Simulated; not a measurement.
# Simulated XPS, UPS and emission spectra of MgSe

Wanted: projected DOS of MgSe, weighted into photoemission and X-ray emission spectra, at several levels of theory.

Program: an electronic-structure code. Level of theory: DFT, PBEsol, plane-wave PAW, default files, scalar-relativistic, in the first sound run; inputs show where later runs differ. Results are calculated unless marked as measured.

The database entry behind the starting cell differs from later determinations by our own check (0.1 to 0.3 % short, probably kX units), so it need not match the best structure at ambient conditions.

**1. Starting point**

Symmetry: Fm-3m, No. 225, cubic system. The conventional cell has a = 5.451 Å, b = 5.451 Å, c = 5.451 Å, α = 90.00°, β = 90.00°, γ = 90.00°. Nearest to Se lie 6 Mg at 2.73 Å. Nearest to Mg lie 6 Se at 2.73 Å. Farther neighbours and most contacts between anions are not listed.

**2. Self-consistent run, DOS and bands**

First the ground state, then the DOS by atom and shell, which the cross sections turn into spectra. The DOS is taken on a denser mesh than the density.

input.yaml reads:

```yaml
crystal:
  lattice:
    - [0.0, 2.7255, 2.7255]
    - [2.7255, 0.0, 2.7255]
    - [2.7255, 2.7255, 0.0]
  atoms:
    - { symbol: Se, position: [0.5, 0.5, 0.5] }
    - { symbol: Mg, position: [0.0, 0.0, 0.0] }
kpoints:
  mp_grid: { grid: [10, 10, 10] }
  band_path:
    path:
      - [[0.0, 0.0, 0.0], [0.5, 0.0, 0.5], [0.625, 0.25, 0.625]]
      - [[0.375, 0.375, 0.75], [0.0, 0.0, 0.0], [0.5, 0.5, 0.5], [0.5, 0.25, 0.75], [0.5, 0.0, 0.5]]
    npoints: 15
scf:
  occupations: { method: fermi_dirac, width: 0.02 }
  n_extra_bands: 8
hamiltonian:
  xc: pbesol
  pseudopotentials: { kind: paw }
output:
  forces: true
  stress: true
  dos:
    projected: true
    de: 0.05
    e_range: [-36, 12]
    nscf_kmesh: { grid: [16, 16, 16] }
  fatbands: true
```

Launch:

```console
dft run input.yaml --threads 2 --pin off --max-ram 4096MiB --backend cpu --events-out ev --progress --plain --runs-dir out
```

Numbers of over 12 decimals in the logs are rounded to 6 here.

The log of the run:

```text
scf.n_extra_bands = 8 over 13 filled bands (N_el = 26.0): the run solves 21 bands
Engine: dft, aarch64-unknown-linux-gnu
Pseudopotentials: kind: paw
Pseudopotential: Se, paw, valence charge 16, recommended cutoff 420 eV (normal), Se.paw
Pseudopotential: Mg, paw, valence charge 10, recommended cutoff 420 eV (normal), Mg.paw
Functional definition: PBEsol
  exchange = pbesol_x
  correlation = pbesol_c
Crystal: 2 atoms, lattice volume = 40.492 Å³
Basis set: ecut = 420 eV, 749 PW (Γ), exchange–correlation on 54×54×54 points (8 copies of the dense FFT grid, shifted against one another)
Bands: 21, of which v1, the nominal top of the filled ones, is band 13 counted from 1 (12 counted from 0)
Symmetry: 48 space group operations
Space group: Fm-3m (ITA 225), of the structure as read, at distance tolerance 3.4e-5 Å
k-points: 47 of 1000
Non-local potential: Se, projectors of the file, l = 0: 2, l = 1: 2, l = 2: 3, l = 3: 1
Non-local potential: Mg, projectors of the file, l = 0: 3, l = 1: 2, l = 2: 1
PAW form: soft (Blöchl's): semilocal exchange-correlation on the pseudo side does not see the compensation charge
PAW frozen core: Se, regenerated for the run's functional, and the local potential with it (the file was generated under x = pbe(κ = 0.804, μ = 0.219515), c = pbe(β = 0.066725))
PAW frozen core: Mg, regenerated for the run's functional, and the local potential with it (the file was generated under x = pbe(κ = 0.804, μ = 0.219515), c = pbe(β = 0.066725))
PAW one-centre angular grid: Se, 590 points (default); XC on 64 Gauss nodes
PAW one-centre angular grid: Mg, 110 points (default); XC on 64 Gauss nodes
Initial density: superposition of atomic densities (neutral atoms: chi_scale 0, normalization atom), corrected by the library's trained network
Initial wavefunctions: pseudopotential atomic-orbital guess
Functional: x = pbesol(κ = 0.804, μ = 0.123457), c = pbesol(β = 0.046)
SCF iter   1: F=—  HF=-7338.785574 eV  |F-HF|=—  |Δ(HF+E_count)|=         —  Δρ=2.55e-3  dr2=3.19e-3  ethr=1.77e-3  ⟨swp⟩=6.0  Hψ=4667  notcnv=0  defer=3
preconditioner: auto → none  [insulator: Δε(μ)=1.737 eV  Ē_g=14.399 eV  σ=0.020 eV  W_gap=1.00  n_scr=14 (ndim 8)  ℏωp=16.5 eV  f_vac=0.000  D(μ)=0.00/eV (n_scr^D=0)  ε∞_Penn≈2.3]
SCF iter   2: F=—  HF=-7338.784363 eV  |F-HF|=—  |Δ(HF+E_count)|=   1.21e-3  Δρ=1.04e-3  dr2=3.23e-4  ethr=1.23e-5  ⟨swp⟩=2.7  Hψ=2044  notcnv=0  defer=105
SCF iter   3: F=—  HF=-7338.784357 eV  |F-HF|=—  |Δ(HF+E_count)|=   5.18e-6  Δρ=3.00e-4  dr2=1.86e-5  ethr=1.24e-6  ⟨swp⟩=2.1  Hψ=1112  notcnv=0  defer=105
SCF iter   4: F=—  HF=-7338.784369 eV  |F-HF|=—  |Δ(HF+E_count)|=   1.13e-5  Δρ=5.62e-5  dr2=6.79e-7  ethr=7.15e-8  ⟨swp⟩=1.0  Hψ=877  notcnv=0  defer=105
iter 5 did not close the SCF: its close was put off for the readings that it lacked (scf_convergence_deferred on its scf_iter line)
SCF iter   5: F=-7338.784369 eV  HF=-7338.784369 eV  |F-HF|=3.24e-10  |Δ(HF+E_count)|=   2.74e-7  Δρ=2.48e-6  dr2=1.98e-9  ethr=2.61e-9  ⟨swp⟩=1.4  Hψ=1050  notcnv=0  defer=105
SCF iter   6: F=-7338.784369 eV  HF=-7338.784369 eV  |F-HF|=9.02e-10  |Δ(HF+E_count)|=  9.35e-10  Δρ=1.05e-6  dr2=7.94e-10  ethr=7.60e-12  ⟨swp⟩=5.1  Hψ=3798  notcnv=0
SCF 1 converged in 6 iterations: F = -7338.784369 eV  dr2 = 7.94e-10
  greatest PAW one-centre occupation: 1.000 electrons in one spin orbital (limit 2), on the Mg atom at site 1 (counted from 0), in its partial waves of l = 0
NSCF: frozen V_eff on 92 k-points
NSCF: frozen V_eff on 145 k-points
SCF converged after 6 iterations
Free energy (F): -7338.784369 eV
Harris-Foulkes:  -7338.784369 eV  (|F-HF|=9.02e-10)
Internal energy: -7338.784369 eV  (E = F + TS)
E sigma→0 (E₀):  -7338.784369 eV
Fermi energy:    8.567343 eV
--- Per-component energies (eV) ---
  E_band       = -701.628612
  E_kinetic    = 196.911743
  E_local      = -3825.489653  (includes V_loc(G=0)·N_el)
  E_nonlocal   = -497.750018
  E_hartree    = 1685.252563
  E_xc         = -133.551835
  E_vxc        = -137.347497  (∫ρ·V_xc dr)
  E_paw        = -2148.765993  (= ΣΔE_a)
  E_vpaw       = 191.543401  (= ΣTr[D̂ρ^β])
  E_aug_tail   = -0.000610  (compensation charges beyond the density's cutoff)
  E_ewald      = -2616.457878
  E_core_change = 1.067313  (= ΣΔE_core)
  E_smearing   = -0.000000  (= −TS)
  E_closure    = 0.000000  (closes the sum)
  Σ components = -7338.784369   (vs F -7338.784369, Δ=0.00e0)
--- Forces (eV/Å), atoms counted from 1 ---
  atom   1  Se    -0.00000000    -0.00000000     0.00000000
  atom   2  Mg    -0.00000000     0.00000000     0.00000000
  max |Σ_I F_I| component: 1.07e-30 eV/Å
--- Stress (GPa, compression-positive) ---
       -0.048579      -0.000000      -0.000000
        0.000000      -0.048579       0.000000
       -0.000000       0.000000      -0.048579
  P = ⅓ Tr σ = -0.0486 GPa (-0.486 kbar)
--- Band table (eV; the first three rows and the last of 47) ---
  k-point 0: bands = [... 9 lower, -5.2980, 7.6749, 7.6749, 7.6749, 10.1742, 15.0302, 15.0302, 15.0302, ... 4 higher]
  k-point 1: bands = [... 9 lower, -5.2116, 6.7925, 7.6075, 7.6075, 10.9046, 14.7535, 15.2081, 15.2081, ... 4 higher]
  k-point 2: bands = [... 9 lower, -4.9690, 5.3331, 7.4446, 7.4446, 11.6380, 14.9061, 15.0515, 15.0515, ... 4 higher]
  k-point 46: bands = [... 9 lower, -3.8162, 3.9948, 4.7028, 5.1632, 11.7681, 14.0592, 15.1385, 16.3160, ... 4 higher]
```

Elapsed: 4.6 s, on 2 threads of Arm Neoverse V1, shared host; peak memory 0.32 GiB.

Reading the cycles: dr2 is the Hartree energy of the density residual (eV), the measure of convergence; HF is the Harris–Foulkes estimate of the energy, which meets the free energy F at convergence.

This step gave:

```yaml
free_energy: -7338.7844 eV
fermi_energy: 8.567 eV
symmetry_operations: 48
pressure: -0.04858 GPa
gap_on_the_k_mesh: 1.775 eV
zero_of_energy: valence-band maximum
share_of_occupied_states_in_no_projected_shell: 0.0192 of the occupied states in the window
gap_on_the_path: 1.775 eV
least_direct_gap_on_the_path: 2.499 eV
valence_top_on_path: 0 eV
```

The electronic bands at the labelled points (eV, zero at the valence-band maximum; v1 is the highest filled band, c1 the lowest empty one):

| point | v4 | v3 | v2 | v1 | c1 | c2 |
| --- | --- | --- | --- | --- | --- | --- |
| Γ | -12.97 | 0.00 | 0.00 | 0.00 | 2.50 | 7.36 |
| 0.47 of the way | -12.40 | -2.58 | -0.96 | -0.96 | 4.24 | 5.17 |
| X | -11.52 | -4.30 | -1.80 | -1.80 | 1.77 | 3.85 |
| 0.53 of the way | -11.52 | -4.16 | -2.47 | -1.70 | 2.32 | 4.58 |
| U | -11.53 | -3.81 | -3.36 | -1.45 | 3.00 | 6.21 |
| jump to K | -11.53 | -3.81 | -3.36 | -1.45 | 3.00 | 6.21 |
| 0.53 of the way | -12.35 | -3.09 | -1.42 | -0.23 | 5.14 | 6.54 |
| Γ | -12.97 | 0.00 | 0.00 | 0.00 | 2.50 | 7.36 |
| 0.53 of the way | -12.42 | -3.26 | -0.35 | -0.35 | 4.01 | 6.92 |
| L | -11.84 | -4.98 | -0.59 | -0.59 | 3.71 | 6.06 |
| 0.47 of the way | -11.69 | -4.53 | -2.12 | -1.14 | 4.78 | 5.22 |
| W | -11.49 | -3.35 | -3.35 | -2.57 | 4.53 | 6.93 |
| 0.47 of the way | -11.50 | -4.02 | -2.44 | -2.27 | 3.02 | 5.11 |
| X | -11.52 | -4.30 | -1.80 | -1.80 | 1.77 | 3.85 |

Of the projections kept (Se s, Se p, Mg s, not projected), the largest for each band there; the rest of the weight can lie on other orbitals:

| point | v4 | v3 | v2 | v1 | c1 | c2 |
| --- | --- | --- | --- | --- | --- | --- |
| Γ | Se s 0.62 | Se p 0.99 | Se p 0.99 | Se p 0.99 | Mg s 0.62 | not projected 1.00 |
| X | Se s 0.95 | Se p 0.98 | Se p 0.97 | Se p 0.97 | Mg s 0.93 | not projected 1.00 |
| U | Se s 0.99 | Se p 0.97 | Se p 0.80 | Se p 0.97 | Mg s 0.61 | not projected 0.79 |
| K | Se s 0.99 | Se p 0.97 | Se p 0.80 | Se p 0.97 | Mg s 0.61 | not projected 0.79 |
| Γ | Se s 0.62 | Se p 0.99 | Se p 0.99 | Se p 0.99 | Mg s 0.62 | not projected 1.00 |
| L | Se s 0.99 | Se p 0.72 | Se p 0.99 | Se p 0.99 | not projected 0.99 | not projected 1.00 |

The electronic bands as a text plot (rows in eV, shown from -8.0 to 3.9 only):

```
    3.6 |  +   +     +     +        +     +    ++++         +
    3.1 | +     ++       ++          +  ++                   +
    2.6 |+        +     +             ++                      +
    2.1 |          +   +                                       +
    1.6 |           +++                                         +
    1.1 |
    0.6 |
    0.1 |*                        ********
   -0.3 |*****                 *** ****** ********
   -0.8 |  *  *             ***  **  *   *        ****
   -1.3 |   *  ****      ***        *               * **
   -1.8 |    *     ******       *  *      *          *  *      **
   -2.3 |              *      **  *        *          *  * ****
   -2.8 |     **        *    *   *          *          ** * *
   -3.3 |       *        * **   *                        ***
   -3.8 |        **      *******             *          ** ***
   -4.3 |          ******                     *       **      ***
   -4.8 |                                      *******
   -5.3 |
   -5.8 |
   -6.3 |
   -6.8 |
   -7.3 |
   -7.8 |
         Γ           X  U|K            Γ         L        W     X
```

The DOS has structure finer than the step of the table below, so its rows give means over 1 eV, whole bins alone (the curve runs from -14.4 to 10.8 eV). Peaks (eV: height): total -11.6: 3.28, -4.0: 2.98, 4.5: 2.13, 5.9: 1.94; Se 4p -4.0: 2.48, -0.7: 1.81; Se 4s -11.6: 3.18; Mg 3s -12.1: 0.164, -4.0: 0.402, 4.5: 0.716, 8.8: 0.169; Mg 3p* 5.9: 1.68, 6.8: 1.57, 7.6: 1.43, 8.7: 1.36.

* holds the states left over by the projection beside any projected weight of its own. The DOS by E, zero at the valence-band maximum; means over each step; values in states/eV/cell:

| E (eV) | total | Se 4p | Se 4s | Mg 3s | Mg 3p* |
| --- | --- | --- | --- | --- | --- |
| -13 | 0.154 | 0.00113 | 0.106 | 0.0472 | 5.4e-6 |
| -12 | 1.73 | 0.0150 | 1.58 | 0.130 | 0.00566 |
| -11 | 0.117 | 2.7e-4 | 0.114 | 0.00191 | 4.5e-4 |
| -10 | 0 | 0 | 0 | 0 | 0 |
| -9 | 0 | 0 | 0 | 0 | 0 |
| -8 | 0 | 0 | 0 | 0 | 0 |
| -7 | 0 | 0 | 0 | 0 | 0 |
| -6 | 0 | 0 | 0 | 0 | 0 |
| -5 | 0.195 | 0.144 | 0.00215 | 0.0485 | 7.9e-4 |
| -4 | 1.41 | 1.14 | 0.0393 | 0.214 | 0.0154 |
| -3 | 0.815 | 0.705 | 0.0265 | 0.0613 | 0.0219 |
| -2 | 1.43 | 1.31 | 0.0135 | 0.0560 | 0.0492 |
| -1 | 1.77 | 1.70 | 0.00484 | 0.0145 | 0.0537 |
| 0 | 0.381 | 0.373 | 5.1e-4 | 5.6e-4 | 0.00708 |
| 1 | 0 | 0 | 0 | 0 | 0 |
| 2 | 0.0667 | 0.00433 | 0.00268 | 0.0547 | 0.00497 |
| 3 | 0.325 | 0.0386 | 0.0138 | 0.209 | 0.0635 |
| 4 | 1.13 | 0.136 | 0.0429 | 0.438 | 0.514 |
| 5 | 0.917 | 0.0743 | 0.0237 | 0.185 | 0.633 |
| 6 | 1.40 | 0.0664 | 0.00566 | 0.112 | 1.21 |
| 7 | 1.43 | 0.0458 | 0.00729 | 0.0649 | 1.32 |
| 8 | 1.32 | 0.0542 | 0.00773 | 0.0858 | 1.17 |
| 9 | 1.31 | 0.0707 | 0.00433 | 0.138 | 1.09 |
| 10 | 0.917 | 0.0210 | 0.00170 | 0.0286 | 0.866 |

Sums over each group's atoms; a table of it gives point samples, which can step over narrow peaks. DOS of the group against E, zero at the valence-band maximum; values in states/eV:

| E (eV) | Se1: Se 4p | Se1: Se 4s | Mg2: Mg 3s |
| --- | --- | --- | --- |
| -14 | 0 | 0 | 0 |
| -13 | 8.7e-5 | 0.0306 | 0.0177 |
| -12 | 0.0169 | 1.29 | 0.156 |
| -11 | 0 | 0 | 0 |
| -10 | 0 | 0 | 0 |
| -9 | 0 | 0 | 0 |
| -8 | 0 | 0 | 0 |
| -7 | 0 | 0 | 0 |
| -6 | 0 | 0 | 0 |
| -5 | 0.0449 | 2.3e-4 | 0.0170 |
| -4 | 2.15 | 0.0618 | 0.356 |
| -3 | 0.770 | 0.0264 | 0.0638 |
| -2 | 1.24 | 0.0135 | 0.0626 |
| -1 | 1.73 | 0.00462 | 0.0121 |
| 0 | 0.150 | 1.0e-4 | 1.2e-4 |
| 1 | 0 | 0 | 0 |
| 2 | 0.00249 | 0.00270 | 0.0548 |
| 3 | 0.0374 | 0.0140 | 0.210 |
| 4 | 0.119 | 0.0411 | 0.399 |
| 5 | 0.0396 | 0.0159 | 0.0948 |
| 6 | 0.0709 | 0.00661 | 0.117 |
| 7 | 0.0458 | 0.00809 | 0.0624 |
| 8 | 0.0499 | 0.00732 | 0.0806 |
| 9 | 0.0707 | 0.00401 | 0.141 |
| 10 | 0.0184 | 0.00177 | 0.0215 |

This run's widths, added to any smearing of the DOS itself: Gaussian 0.6 eV, Lorentzian 0.2 eV plus 0.08 an eV of depth. The intensity by binding energy, zero at the valence-band maximum; values in % of the maximum within 13 eV:

| binding energy (eV) | 21.2 eV | 40.8 eV | 60 eV | 1486.7 eV | 5414.7 eV |
| --- | --- | --- | --- | --- | --- |
| -1.0 | 2.98 | 3.07 | 3.23 | 3.19 | 2.37 |
| -0.5 | 6.61 | 6.68 | 6.82 | 6.81 | 4.91 |
| 0.0 | 28.4 | 28.2 | 28.1 | 28.4 | 20.0 |
| 0.5 | 75.0 | 74.5 | 73.9 | 74.7 | 52.2 |
| 1.0 | 99.1 | 98.9 | 98.6 | 99.0 | 69.2 |
| 1.5 | 96.2 | 96.8 | 97.5 | 96.7 | 67.9 |
| 2.0 | 78.1 | 79.6 | 81.2 | 79.5 | 56.2 |
| 2.5 | 59.1 | 60.9 | 63.2 | 61.2 | 43.9 |
| 3.0 | 48.9 | 51.4 | 54.5 | 51.9 | 37.8 |
| 3.5 | 49.9 | 53.7 | 58.3 | 54.1 | 39.8 |
| 4.0 | 60.8 | 65.9 | 71.6 | 65.4 | 47.6 |
| 4.5 | 38.7 | 42.5 | 46.6 | 41.8 | 30.3 |
| 5.0 | 15.5 | 17.3 | 19.4 | 17.2 | 12.7 |
| 5.5 | 5.97 | 6.78 | 7.89 | 7.11 | 5.59 |
| 6.0 | 3.11 | 3.67 | 4.58 | 4.20 | 3.60 |
| 6.5 | 2.00 | 2.53 | 3.46 | 3.20 | 3.00 |
| 7.0 | 1.42 | 1.98 | 3.03 | 2.83 | 2.89 |
| 7.5 | 1.08 | 1.72 | 2.97 | 2.78 | 3.07 |
| 8.0 | 0.847 | 1.63 | 3.19 | 3.00 | 3.52 |
| 8.5 | 0.687 | 1.70 | 3.73 | 3.51 | 4.33 |
| 9.0 | 0.570 | 1.94 | 4.72 | 4.45 | 5.70 |
| 9.5 | 0.481 | 2.47 | 6.55 | 6.19 | 8.13 |
| 10.0 | 0.412 | 3.59 | 10.1 | 9.61 | 12.9 |
| 10.5 | 0.357 | 6.17 | 18.2 | 17.3 | 23.5 |
| 11.0 | - | 12.5 | 38.0 | 36.2 | 49.4 |
| 11.5 | - | 22.6 | 69.1 | 65.7 | 89.7 |
| 12.0 | - | 24.6 | 74.1 | 69.6 | 94.9 |
| 12.5 | - | 16.8 | 49.7 | 45.8 | 62.1 |
| 13.0 | - | 9.25 | 26.9 | 24.5 | 33.1 |
| 13.5 | - | 4.88 | 14.1 | 12.8 | 17.3 |
| 14.0 | - | 2.85 | 8.12 | 7.45 | 10.0 |

Maxima picked by a test of local sharpness, so broad peaks and shoulders can be missing; peaks within 0.45 eV of a curve's cut are left out. Valence peaks, by row:

| photon energy (eV) | binding energy (eV) | height (% of the maximum within 13 eV) | main shell | its share (%) |
| --- | --- | --- | --- | --- |
| 21.2 | 3.949 | 61.17 | Se 4p | 98.94 |
| 21.2 | 1.149 | 100 | Se 4p | 99.82 |
| 40.8 | 11.8 | 25.53 | Se 4s | 89.06 |
| 40.8 | 3.949 | 66.23 | Se 4p | 89.51 |
| 40.8 | 1.149 | 100 | Se 4p | 97.79 |
| 60 | 11.8 | 77.52 | Se 4s | 94.23 |
| 60 | 3.949 | 71.96 | Se 4p | 80.41 |
| 60 | 1.199 | 100 | Se 4p | 95.33 |
| 1487 | 11.8 | 73.28 | Se 4s | 97.76 |
| 1487 | 3.949 | 65.87 | Se 4p | 90.8 |
| 1487 | 1.149 | 100 | Se 4p | 98.65 |
| 5415 | 11.8 | 100 | Se 4s | 98.91 |
| 5415 | 3.949 | 48.01 | Se 4p | 86.54 |
| 5415 | 1.149 | 70.04 | Se 4p | 97.85 |

Shapes are the site's partial DOS without matrix elements, which overweights lines from ligand s bands. Table of intensity by emission energy less the core level's binding energy, zero at the valence-band maximum; read off at these points; values in % of the unpolarised maximum:

| emission energy less the core level's binding energy (eV) | Se K-beta valence | Se L3-N1 | Mg L2,3 |
| --- | --- | --- | --- |
| -14.00 | 2.01 | 20.6 | 4.96 |
| -13.50 | 2.23 | 31.6 | 9.88 |
| -13.00 | 2.50 | 50.1 | 21.8 |
| -12.50 | 2.79 | 75.8 | 36.8 |
| -12.22 | 2.95 | 90.0 | 40.1 |
| -12.00 | 3.08 | 97.5 | 38.3 |
| -11.82 | 3.19 | 99.9 | 34.2 |
| -11.50 | 3.38 | 93.4 | 23.7 |
| -11.00 | 3.70 | 66.1 | 10.6 |
| -10.50 | 4.08 | 40.9 | 5.25 |
| -10.00 | 4.58 | 25.7 | 3.18 |
| -9.50 | 5.21 | 17.2 | 2.22 |
| -9.00 | 6.03 | 12.2 | 1.72 |
| -8.50 | 7.09 | 9.04 | 1.46 |
| -8.00 | 8.49 | 7.00 | 1.35 |
| -7.50 | 10.4 | 5.61 | 1.38 |
| -7.00 | 13.0 | 4.64 | 1.56 |
| -6.50 | 16.7 | 3.98 | 2.00 |
| -6.00 | 22.2 | 3.58 | 3.05 |
| -5.50 | 30.2 | 3.46 | 6.56 |
| -5.00 | 41.2 | 3.80 | 25.0 |
| -4.50 | 54.1 | 4.78 | 68.9 |
| -4.00 | 65.6 | 5.90 | 98.9 |
| -3.50 | 73.9 | 6.02 | 56.4 |
| -3.00 | 81.0 | 5.30 | 34.6 |
| -2.50 | 88.9 | 4.41 | 28.7 |
| -2.00 | 96.5 | 3.56 | 29.4 |
| -1.50 | 100.0 | 2.79 | 19.9 |
| -1.00 | 95.1 | 2.14 | 8.51 |
| -0.50 | 80.8 | 1.61 | 2.79 |
| 0.00 | 61.3 | 1.24 | 1.11 |
| 0.50 | 43.3 | 1.00 | 0.668 |
| 1.00 | 30.4 | 0.860 | 0.521 |

Window up to 10.8 eV. Shell moments, by row:

| element | shell | occupied states an atom | centre of occupied part (eV) | rms width of occupied part (eV) | centre up to the window's top (eV) | rms width up to the window's top (eV) |
| --- | --- | --- | --- | --- | --- | --- |
| Se | 4s | 1.884 | -11.46 | 1.849 | -10.55 | 4.18 |
| Se | 4p | 5.386 | -2.204 | 1.413 | -1.477 | 2.773 |
| Mg | 3s | 0.5744 | -6.268 | 4.096 | 1.751 | 6.001 |
| Mg | 3p* | 0.1542 | -2.293 | 2.169 | 7.262 | 2.389 |

Recipe: projected DOS times atomic cross section and asymmetry factor (unpolarised light, 45° from the beam), occupied states only, Fermi edge at 77 K, a Lorentzian width of 0.2 eV growing by 0.08 eV per eV of binding energy, and a resolution of 0.6 eV. Curves are cut 10 eV under the photon energy, above any shell that the free atom's threshold puts out of reach, or at the lower edge of the window: 10.6 eV at 21.2 eV, 14.4 eV at 40.8 eV, 14.4 eV at 60 eV, 14.4 eV at 1486.7 eV and 14.4 eV at 5414.7 eV. A star in tables and legends marks shells that hold the states left over by the projection (1.9 % of the filled ones), a stand-in for orbitals that the files don't project on. Matrix elements of the solid and inelastic losses aren't modelled, nor non-dipole terms, which matter above 3 keV.

How the area divides among the shells (%):

| shell | 21.2 eV | 40.8 eV | 60 eV | 1486.7 eV | 5414.7 eV |
| --- | --- | --- | --- | --- | --- |
| Se 4s | 0.0 | 13.2 | 32.3 | 33.1 | 49.7 |
| Se 4p | 99.5 | 81.4 | 60.3 | 65.1 | 49.1 |
| Mg 3s | 0.4 | 4.6 | 6.3 | 1.7 | 1.2 |

Cross sections used, in Mb an electron:

| shell | 21.2 eV | 40.8 eV | 60 eV | 1486.7 eV | 5414.7 eV |
| --- | --- | --- | --- | --- | --- |
| Se 4s | - | 0.075 | 0.091 | 0.0011 | 8.1e-5 |
| Se 4p | 2.0 | 0.14 | 0.044 | 6.9e-4 | 2.4e-5 |
| Mg 3s | 0.12 | 0.085 | 0.058 | 1.8e-4 | 6.3e-6 |

At this level the gap is 1.78 eV on the path.

(Part 1 of 4 ends here.)

[Logs are printed without paths, hosts, clocks, repeated set-up lines and the standing remarks that a program may print on its own settings, such as how far it seeks lower states.]

[Hosts, paths, dates, database ids (printed as entryN), source tags and the programs' standing remarks are cut or masked in the printed files.]

[Maps of the electrostatic potential energy from the program leave out the sawtooth potential of an applied field or a dipole correction, so their vacuum need not be flat; work functions include it.]

[Peak lists hold at most the 14 tallest peaks of each spectrum; further lines can be left out.]
